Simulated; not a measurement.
**SnI4O12 (P-1): the dielectric response by several routes**

How strongly does SnI4O12 (P-1) screen? Routes: perturbation theory, a sum over states and the RPA step of G0W0.

Method: linear response on PBE, plane waves, PAW.

Most raw output is cut from this account.

**1. Set-up**

The cell holds 17 atoms: 1 Sn, 4 I and 12 O. Its edges and angles: a = 5.058 Å, b = 6.281 Å, c = 8.386 Å, α = 87.7°, β = 88.6°, γ = 89.0°. It derives from SnI4O12.

Geometry: measured cell, ions relaxed with PBE. The runs that relaxed it are not among those shown. Spin-orbit coupling is left out unless a step names it.

**2. Response to a homogeneous field**

The response to a uniform field gives ε∞, a yardstick for the screening that GW builds on its mesh.

This step: dielectric response by perturbation theory, PBE, plane waves, PAW; PAW set soft_1.

Contents of input.yaml:

```yaml
crystal:
  lattice:
    - [5.0576, 0.0, 0.0]
    - [0.1062173362, 6.279901792, 0.0]
    - [0.1980229617, 0.3361895656, 8.3774187989]
  atoms:
    - { symbol: Sn, position: [0.0, 0.0, 0.5] }
    - { symbol: I, position: [0.5061148231, 0.7764667496, 0.237035738] }
    - { symbol: I, position: [0.4938851769, 0.2235332504, 0.762964262] }
    - { symbol: I, position: [0.9806449621, 0.6993687757, 0.8436912468] }
    - { symbol: I, position: [0.0193550379, 0.3006312243, 0.1563087532] }
    - { symbol: O, position: [0.782882709, 0.9590566929, 0.2966559641] }
    - { symbol: O, position: [0.217117291, 0.0409433071, 0.7033440359] }
    - { symbol: O, position: [0.3031160215, 0.7954234777, 0.4238411328] }
    - { symbol: O, position: [0.6968839785, 0.2045765223, 0.5761588672] }
    - { symbol: O, position: [0.8472236491, 0.7454330787, 0.6369154755] }
    - { symbol: O, position: [0.1527763509, 0.2545669213, 0.3630845245] }
    - { symbol: O, position: [0.8260917482, 0.4351970098, 0.8854019874] }
    - { symbol: O, position: [0.1739082518, 0.5648029902, 0.1145980126] }
    - { symbol: O, position: [0.6674548844, 0.5288324017, 0.2906575423] }
    - { symbol: O, position: [0.3325451156, 0.4711675983, 0.7093424577] }
    - { symbol: O, position: [0.7314164081, 0.8620142688, 0.9456220245] }
    - { symbol: O, position: [0.2685835919, 0.1379857312, 0.0543779755] }
kpoints:
  mp_grid: { grid: [4, 4, 4] }
hamiltonian:
  xc: pbe
  pseudopotentials: { kind: paw, paw: { folder: soft_1 } }
scf:
  occupations: { method: fixed }
dielectric: {}
```

Run with:

```console
$ dft run input.yaml --threads 2 --pin off --max-ram 92160MiB --backend cuda --events-out ev --progress --plain --runs-dir out --devices 1 --max-vram 13GiB
```

Elapsed: 2.7 min, on 1 × NVIDIA H100 80GB HBM3 (shared by 6 runs) with 2 threads of AMD EPYC 7R13 (Zen 3), shared host; peak memory 6.6 GiB.

This step gave:

```yaml
stated_error_of_eps_infinity: 0.029
```

One over ε∞ averages 0.22, near the quarter of exact exchange in PBE0.

High-frequency dielectric tensor:

```
 4.42  0.03 -0.29
 0.03  4.81  0.08
-0.29  0.08  4.48
```

Born effective charge (e), principal values of the symmetric part by kind of site:

| atom | atoms with these values | low | middle | high | mean |
| --- | --- | --- | --- | --- | --- |
| Sn1 | 1 | 3.99 | 5.14 | 6.09 | 5.07 |
| I2 | 2 | 2.82 | 4.59 | 6.22 | 4.54 |
| I4 | 2 | 2.73 | 4.90 | 5.74 | 4.46 |
| O6 | 2 | -4.27 | -1.61 | -0.99 | -2.29 |
| O8 | 2 | -3.87 | -1.00 | -0.83 | -1.90 |
| O10 | 2 | -3.53 | -1.04 | -0.97 | -1.85 |
| O12 | 2 | -3.65 | -2.00 | -0.84 | -2.16 |
| O14 | 2 | -3.00 | -0.98 | -0.62 | -1.54 |
| O16 | 2 | -3.17 | -1.48 | -0.73 | -1.79 |

In full for O14:

```
-1.64  0.94 -0.03
 0.95 -2.28 -0.03
 0.27 -0.57 -0.68
```

**3. Independent-particle spectrum**

The independent-particle spectrum shows where the oscillator strength lies, before excitons and local fields.

This step: independent-particle optics on PBE, plane waves, PAW; PAW set soft_1.

Edit input.yaml of step 2 so:

```diff
@@ -30,2 +30,4 @@
   occupations: { method: fixed }
-dielectric: {}
+  n_extra_bands: 182
+output:
+  optics: { e_range: [0, 25], de: 0.1, sigma: 0.2 }
```

The job ended after 1.9 min (1 × NVIDIA H100 80GB HBM3 (shared by 6 runs) with 2 threads; peak memory 6 GiB).

Numbers from this step:

```
ε∞ without local fields (xx, yy, zz)                                   : 4.936, 5.624, 5.194
electrons in the f-sum (xx, yy, zz)                                    : 121.6, 121.9, 122.0
bands in the explicit sum (the static value is completed to all bands) : 259
```

The sum gives ε∞ = 4.94, 5.62 and 5.19 without local fields.

Independent particles, no local fields, Gaussian width 0.2 eV. The ε₂ by photon energy; read off at these points:

| photon energy (eV) | xx | yy | zz |
| --- | --- | --- | --- |
| 2.0 | 0 | 0 | 0 |
| 3.0 | 0.696 | 0.730 | 0.609 |
| 4.0 | 4.15 | 6.88 | 5.14 |
| 4.3 | 5.76 | 8.38 | 5.95 |
| 4.8 | 6.00 | 6.64 | 6.40 |
| 5.0 | 5.62 | 6.53 | 6.58 |
| 5.8 | 5.29 | 6.57 | 6.84 |
| 6.0 | 5.24 | 6.41 | 6.28 |
| 7.0 | 3.26 | 4.28 | 3.31 |
| 8.0 | 2.73 | 2.74 | 2.72 |
| 9.0 | 1.93 | 1.90 | 2.47 |
| 10.0 | 2.07 | 2.11 | 2.33 |
| 11.0 | 2.01 | 2.12 | 2.26 |
| 12.0 | 2.59 | 2.37 | 2.30 |
| 12.4 | 2.70 | 2.18 | 2.11 |
| 13.0 | 2.06 | 2.09 | 1.89 |
| 14.0 | 1.89 | 1.75 | 2.04 |
| 15.0 | 1.86 | 1.94 | 1.87 |
| 16.0 | 1.75 | 1.91 | 1.84 |
| 17.0 | 1.80 | 1.65 | 1.62 |
| 18.0 | 1.41 | 1.31 | 1.34 |
| 19.0 | 1.10 | 1.08 | 1.11 |
| 20.0 | 0.944 | 0.921 | 0.924 |
| 21.0 | 0.782 | 0.770 | 0.793 |
| 22.0 | 0.638 | 0.661 | 0.619 |
| 23.0 | 0.519 | 0.532 | 0.465 |
| 24.0 | 0.508 | 0.416 | 0.430 |
| 25.0 | 0.451 | 0.356 | 0.386 |

Independent particles, no local fields, Gaussian width 0.2 eV. Loss function against photon energy; read off at these points:

| photon energy (eV) | xx | yy | zz |
| --- | --- | --- | --- |
| 2.50 | 2.5e-5 | 5.7e-5 | 7.2e-5 |
| 3.00 | 0.0117 | 0.00924 | 0.0102 |
| 3.50 | 0.0476 | 0.0327 | 0.0302 |
| 4.00 | 0.0548 | 0.0544 | 0.0575 |
| 4.50 | 0.0958 | 0.0979 | 0.0860 |
| 5.00 | 0.134 | 0.119 | 0.108 |
| 5.50 | 0.146 | 0.131 | 0.126 |
| 6.00 | 0.166 | 0.146 | 0.156 |
| 6.50 | 0.234 | 0.181 | 0.237 |
| 7.00 | 0.276 | 0.233 | 0.296 |
| 7.50 | 0.310 | 0.312 | 0.334 |
| 8.00 | 0.326 | 0.364 | 0.298 |
| 8.50 | 0.429 | 0.514 | 0.307 |
| 9.00 | 0.357 | 0.438 | 0.331 |
| 9.50 | 0.332 | 0.415 | 0.346 |
| 10.00 | 0.302 | 0.344 | 0.386 |
| 10.50 | 0.325 | 0.371 | 0.378 |
| 11.00 | 0.284 | 0.372 | 0.354 |
| 11.50 | 0.286 | 0.346 | 0.357 |
| 12.00 | 0.304 | 0.362 | 0.376 |
| 12.50 | 0.342 | 0.417 | 0.425 |
| 13.00 | 0.436 | 0.439 | 0.463 |
| 13.50 | 0.420 | 0.480 | 0.433 |
| 14.00 | 0.482 | 0.498 | 0.413 |
| 14.50 | 0.475 | 0.463 | 0.443 |
| 15.00 | 0.480 | 0.450 | 0.502 |
| 15.50 | 0.518 | 0.470 | 0.526 |
| 16.00 | 0.513 | 0.510 | 0.508 |
| 16.50 | 0.506 | 0.555 | 0.546 |
| 17.00 | 0.540 | 0.606 | 0.609 |
| 17.50 | 0.593 | 0.680 | 0.650 |
| 18.00 | 0.708 | 0.762 | 0.743 |
| 18.50 | 0.810 | 0.828 | 0.800 |
| 19.00 | 0.910 | 0.928 | 0.899 |
| 19.50 | 0.961 | 0.997 | 0.999 |
| 20.00 | 1.04 | 1.07 | 1.06 |
| 20.50 | 1.11 | 1.15 | 1.16 |
| 21.00 | 1.23 | 1.27 | 1.22 |
| 21.50 | 1.33 | 1.36 | 1.35 |
| 22.00 | 1.41 | 1.38 | 1.50 |
| 22.40 | 1.47 | 1.46 | 1.58 |
| 22.50 | 1.47 | 1.50 | 1.62 |
| 22.70 | 1.42 | 1.55 | 1.65 |
| 23.00 | 1.33 | 1.60 | 1.60 |
| 23.30 | 1.28 | 1.64 | 1.47 |
| 23.50 | 1.23 | 1.64 | 1.41 |
| 24.00 | 1.15 | 1.49 | 1.22 |
| 24.50 | 1.18 | 1.34 | 1.18 |
| 25.00 | 1.17 | 1.16 | 1.10 |

Independent particles, no local fields, Gaussian width 0.2 eV. Table of ε₁ by photon energy:

| photon energy (eV) | xx | yy | zz |
| --- | --- | --- | --- |
| 0 | 4.89 | 5.58 | 5.15 |
| 1 | 5.02 | 5.75 | 5.29 |
| 2 | 5.52 | 6.39 | 5.81 |
| 3 | 7.69 | 8.86 | 7.71 |
| 4 | 7.65 | 8.89 | 7.94 |
| 5 | 3.20 | 3.48 | 4.23 |
| 6 | 2.04 | 1.65 | 0.841 |
| 7 | 1.08 | -0.283 | 0.471 |
| 8 | 0.964 | -0.0340 | 1.32 |
| 9 | 1.30 | 0.851 | 1.16 |
| 10 | 1.61 | 1.30 | 0.781 |
| 11 | 1.74 | 1.10 | 1.13 |
| 12 | 1.35 | 0.960 | 0.909 |
| 13 | 0.686 | 0.631 | 0.717 |
| 14 | 0.595 | 0.675 | 0.886 |
| 15 | 0.643 | 0.742 | 0.479 |
| 16 | 0.599 | 0.312 | 0.484 |
| 17 | 0.316 | 0.0801 | 0.169 |
| 18 | 0.0199 | 0.0265 | 0.0663 |
| 19 | 0.0675 | 0.0472 | 0.0371 |
| 20 | 0.120 | 0.110 | 0.126 |
| 21 | 0.151 | 0.123 | 0.147 |
| 22 | 0.213 | 0.205 | 0.175 |
| 23 | 0.347 | 0.222 | 0.272 |
| 24 | 0.427 | 0.327 | 0.409 |
| 25 | 0.428 | 0.425 | 0.448 |

**4. RPA screening from the G0W0 run**

Now the one-shot GW correction: screening in the RPA, then the self-energy of the levels asked for. This step takes PAW set soft_1 files.

This step: G0W0 on PBE, plane waves, PAW; PAW set soft_1.

Edit input.yaml of step 3 so:

```diff
@@ -24,3 +24,3 @@
 kpoints:
-  mp_grid: { grid: [4, 4, 4] }
+  mp_grid: { grid: [4, 2, 2] }
 hamiltonian:
@@ -30,4 +30,7 @@
   occupations: { method: fixed }
-  n_extra_bands: 182
-output:
-  optics: { e_range: [0, 25], de: 0.1, sigma: 0.2 }
+gw:
+  n_empty_bands: 1000
+  ecut_chi: 140.0
+  qp_bands: [v4, c4]
+  qp_kpoints: band_edges
+  screening: { model: contour_deformation }
```

Wall time 66 s (1 × NVIDIA H100 80GB HBM3 (shared by 6 runs) with 2 threads); peak memory 4 GiB.

Numbers from this step:

```yaml
bands_summed: 1077
rpa_eps_infinity_on_this_mesh_eigenvalues: 3.982, 4.525, 4.599
plane_waves_in_the_screening_matrix: 987
g0w0_gap_on_the_mesh: 4.111 eV
k_of_the_valence_top: 0, -0.5, -0.5
k_of_the_conduction_bottom: 0.25, -0.5, 0
starting_gap_on_the_mesh: 2.746 eV
least_direct_g0w0_gap_on_the_computed_points: 4.315 eV
```

The gap on the mesh goes from 2.75 eV to 4.11 eV, a correction of +1.37 eV. Between the two edge states, bare exchange in place of the xc potential would open the gap by 8.34 eV, and correlation takes back 6.97 eV.

Mean over the mesh in bins of 0.25 1/Å. Table of static inverse dielectric function, diagonal by length of q+G:

| length of q+G (Å⁻¹) | static inverse dielectric function, diagonal |
| --- | --- |
| 0.31 | 0.256 |
| 0.53 | 0.293 |
| 0.75 | 0.350 |
| 1.01 | 0.415 |
| 1.25 | 0.482 |
| 1.52 | 0.551 |
| 1.75 | 0.607 |
| 2.00 | 0.663 |
| 2.25 | 0.710 |
| 2.50 | 0.751 |
| 2.75 | 0.785 |
| 3.01 | 0.816 |
| 3.25 | 0.839 |
| 3.50 | 0.860 |
| 3.75 | 0.878 |
| 4.00 | 0.894 |
| 4.25 | 0.907 |
| 4.51 | 0.920 |
| 4.75 | 0.931 |
| 5.01 | 0.942 |
| 5.25 | 0.951 |
| 5.50 | 0.959 |
| 5.75 | 0.966 |
| 5.97 | 0.971 |

**5. The values together**

Times are wall times on 1 × NVIDIA H100 80GB HBM3 (shared by 6 runs) with 2 threads of AMD EPYC 7R13 (Zen 3), shared host, good to a factor of about two.

| method | mesh | ε∞, low | middle | high | mean | time |
| --- | --- | --- | --- | --- | --- | --- |
| perturbation theory (local fields and xc kernel) | 4×4×4 (response on 144 points) | 4.15 | 4.73 | 4.83 | 4.57 | 2.7 min |
| sum over states (no local fields) | 4×4×4 | 4.94 | 5.19 | 5.62 | 5.25 | 1.9 min |
| RPA with local fields, on the GW mesh | 4×2×2 | 3.98 | 4.53 | 4.60 | 4.37 | 66 s |

**6. What came out**

```json
{
 "perturbation theory (local fields and xc kernel)": "4.15, 4.73, 4.83",
 "sum over states (no local fields)": "4.94, 5.19, 5.62",
 "RPA with local fields, on the GW mesh": "3.98, 4.53, 4.60"
}
```

Mean Born effective charge: Sn1 5.07, I2 4.54, I4 4.46, O6 -2.29, O8 -1.90, O10 -1.85 e. Distinct peaks of the ε₂ (xx) stand at 4.8 and 12.4 eV; the one at 4.8 eV is strongest. The loss function (xx) has its highest peak at 22.4 eV. The sum without local fields gives 5.25 in the mean against 4.57 by perturbation theory; local fields lower ε∞ and the xc kernel gives part of it back, though the sum also carries the error of its own mesh. The RPA values on the 4×2×2 mesh average 0.96 times those of perturbation theory (means 4.37 and 4.57). Without the xc kernel RPA should lie a little lower, as the mean does. PBE usually puts the gap too low, which tends to raise ε∞. Ions are clamped, so the lattice part of the static constant is not in these numbers.

[Paths, hosts, dates, memory and timing lines, banners, echoed tables and standing remarks are left out of the program output.]

[Logs are printed without paths, hosts, clocks, repeated set-up lines and the standing remarks that a program may print on its own settings, such as how far it seeks lower states.]

[Runs of the session that timed out or met a known fault of the program may be left out.]

[Cells called generated may have been cut or substituted from an entry of the Crystallography Open Database or the Materials Project.]

[Hosts, paths, dates, database ids (printed as entryN), source tags and the programs' standing remarks are cut or masked in the printed files.]
